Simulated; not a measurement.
# CaMn2Bi2: exchange against strain, a fit and a prediction

One exchange coupling of CaMn2Bi2 was computed for several values of isotropic strain. Fit a simple law to all rows but one, and predict the row left out.

Calculated with an electronic-structure code; PBEsol; plane-wave spin-polarised DFT, collinear, PAW, exchange couplings from one run's states; PAW set soft_1.

In doubt: couplings from runs with rigid moments are approximate, which bears on exchange couplings and what follows from them.

### Step 1. Set-up

Symmetry: P-3m1, No. 164, trigonal system. Conventional cell: a = 4.626 Å, b = 4.626 Å, c = 7.729 Å, α = 90.00°, β = 90.00°, γ = 120.00°. Nearest to Ca lie 6 Bi at 3.29 Å. Nearest to Mn lie 4 Bi at 2.86 to 2.87 Å. Bi has 4 Mn at 2.86 to 2.87 Å and 3 Ca at 3.29 Å nearest. Farther neighbours are not listed.

### Step 2. The reference run

The input, input.yaml:

```yaml
crystal:
  lattice:
    - [4.6263818529, 0.0, 0.0]
    - [-2.3131909265, 4.0065642123, 0.0]
    - [0.0, 0.0, 7.728792]
  atoms:
    - { symbol: Ca, position: [0.0, 0.0, 0.0] }
    - { symbol: Mn, position: [0.66666667, 0.33333333, 0.620735], spin: 4.1 }
    - { symbol: Mn, position: [0.33333333, 0.66666667, 0.379265], spin: -4.1 }
    - { symbol: Bi, position: [0.66666667, 0.33333333, 0.248809] }
    - { symbol: Bi, position: [0.33333333, 0.66666667, 0.751191] }
magnetization:
  spin_polarized: true
kpoints:
  mp_grid: { grid: [10, 10, 6] }
  band_path:
    path:
      - [0.0, 0.0, 0.0]
      - [0.5, 0.0, 0.0]
      - [0.3333333333, 0.3333333333, 0.0]
      - [0.0, 0.0, 0.0]
      - [0.0, 0.0, 0.5]
      - [0.5, 0.0, 0.5]
      - [0.3333333333, 0.3333333333, 0.5]
    npoints: 11
hamiltonian:
  xc: pbesol
  pseudopotentials: { kind: paw, paw: { folder: soft_1 }, xc_functional: pbe }
scf:
  occupations: { method: fermi_dirac, width: 0.1 }
  lower_state_search: "off"
output:
  write_bands: true
  eigenstates:
    nscf_kmesh: { grid: [10, 10, 6] }
    top_band: c70
    exchange_couplings: { magnetic: [{ species: Mn }], moments: rigid }
checkpoint:
  read: ground.run
```

Command:

```bash
$ dft run input.yaml --threads 4 --pin off --max-ram 8192MiB --backend cpu --events-out ev --progress --plain --runs-dir out
```

Numbers of over 12 decimals in the logs are rounded to 6 here.

Output:

```text
[...]
k-point 0 ↑: bands = [... 31 lower, 7.6595, 8.6410, 9.2274, 9.2274, 9.7459, 9.8428, 9.8428, 10.4230, ... 8 higher]
  k-point 1 ↑: bands = [... 31 lower, 7.6887, 8.2383, 9.1732, 9.1732, 9.8759, 9.8759, 9.8800, 10.5898, ... 8 higher]
  k-point 2 ↑: bands = [... 31 lower, 7.7514, 7.7514, 9.0671, 9.0671, 9.9441, 9.9441, 10.0532, 10.7020, ... 8 higher]
  k-point 71 ↓: bands = [... 31 lower, 6.5257, 6.8811, 7.7351, 7.8767, 9.6018, 9.6205, 9.9530, 10.1015, ... 8 higher]
[key lines of the parts left out:]
SCF converged after 3 iterations
Magnetization: 0.0000 μB (35.0000 up, 35.0000 down)
Free energy (F): -34019.941590 eV
Fermi energy:    9.125765 eV
```

Run time: 2.4 min. Hardware: 4 threads of Arm Neoverse V2, shared host; peak memory 1.4 GiB.

The state is antiferromagnetic, the couplings are taken by the formula for rigid moments, and E = −Σ J_ij e_i·e_j over ordered pairs of unit vectors. The series follows the Mn–Mn pairs at 3.26 Å that are the strongest in this run. The other runs scale the cell and the atoms with it by 1 + ε, without relaxing, and converge the same order anew.

### Step 3. The series

| strain ε (%) | J (meV) | mean-field temperature (K) | largest moment (μB) | cheapest rotation on the mesh | gap |
| --- | --- | --- | --- | --- | --- |
| -4 | -34.21 | 566 | 3.83 | not negative | none |
| -2 | -32.57 | 523 | 3.97 | not negative | none |
| -1 | ? | ? | ? | ? | ? |
| 0 | -30.08 | 475 | 4.10 | not negative | open |
| +1 | -28.53 | 451 | 4.15 | not negative | open |
| +2 | -27.06 | 429 | 4.20 | not negative | open |
| +4 | -24.08 | 387 | 4.29 | not negative | open |

The cheapest rotation is the lowest energy of a small turn of the moments; a negative one marks a state that is not the lowest by its couplings. Wanted: J at strain ε = -1 %.

### Step 4. The fit

J is a net of several terms, and no law is assured; as a first guess try a power of the distance, |J| ∝ d^(−n), a straight line of ln|J| against ln(1 + ε): ln|J| = a + b ln(1 + ε), with n = −b.

| x = ln(1 + ε) | y = ln\|J\| | x − x̄ | y − ȳ | fit |
| --- | --- | --- | --- | --- |
| -0.04082 | 3.533 | -0.0421 | 0.157 | 3.560 |
| -0.02020 | 3.483 | -0.0215 | 0.108 | 3.470 |
| 0 | 3.404 | -0.00132 | 0.0288 | 3.381 |
| 0.009950 | 3.351 | 0.00863 | -0.0241 | 3.337 |
| 0.01980 | 3.298 | 0.0185 | -0.0770 | 3.294 |
| 0.03922 | 3.181 | 0.0379 | -0.194 | 3.209 |

With x̄ = 0.001325 and ȳ = 3.375, least squares gives b = Σ(x − x̄)(y − ȳ)/Σ(x − x̄)² = -4.392 and a = ȳ − b x̄ = 3.381. At x = -0.01005 the line gives y = 3.425, so J = -30.7 meV.

### Step 5. Outcome

| Item | Value |
| --- | --- |
| J predicted by the fit | -30.7 meV |
| J of the withheld run | -31.4 meV |
| mean-field temperature of the withheld run | 499 K |
| largest moment of the withheld run | 4.04 μB |
| its cheapest rotation and gap | not negative, open |

What this shows: The fit predicts -30.7 meV, and the withheld run gave -31.4 meV: a miss of 2.2 %. The line holds the rows used within 3 % of J. The mean exponent is n = 4.4; between neighbouring rows it runs from 2.4 to 6.0. At constrained moments the reference run gives -29.2 meV for these pairs.

To bear in mind: Computed site moments are counted inside spheres whose size follows the cell. Couplings at rigid moments can miss size and sign. Atoms were strained with the cell and not relaxed. Temperatures are mean-field values for classical spins, which lie above the model's own transition. Against total energies, these couplings put the other orders at 7.6 meV («antiferro q=(0,0,1/2) +−−+», self-consistent 7.3), 71 meV («antiferro q=(0,1/2,0) +−+−», self-consistent 93), 172 meV («antiferro q=(0,0,1/2) +−+−», self-consistent 209) and 193 meV («ferro ++», self-consistent 222) a magnetic atom above «antiferro +−» (free energies at a smearing of 0.1 eV; pairs out to 11.8 Å, the last 1 Å of which moves the sums by up to 2.0 meV; q in fractions of the reciprocal vectors of the smallest cell). The cell is a computed entry of a database, at its computed volume; whether it is the phase that this substance takes at low temperature was not checked, so the results belong to this structure alone. The program's own search for lower states was off in the run that this rests on.

[Logs and program files are shortened in this print: banners, set-up blocks, solver, clock and traceback lines can be left out without a mark of their own.]

[Logs are printed without paths, hosts, clocks, repeated set-up lines and the standing remarks that a program may print on its own settings, such as how far it seeks lower states.]

[Hosts, paths, dates, database ids (printed as entryN), source tags and the programs' standing remarks are cut or masked in the printed files.]

[Where a cell is said to come from a database of computed structures, the database is the Materials Project.]
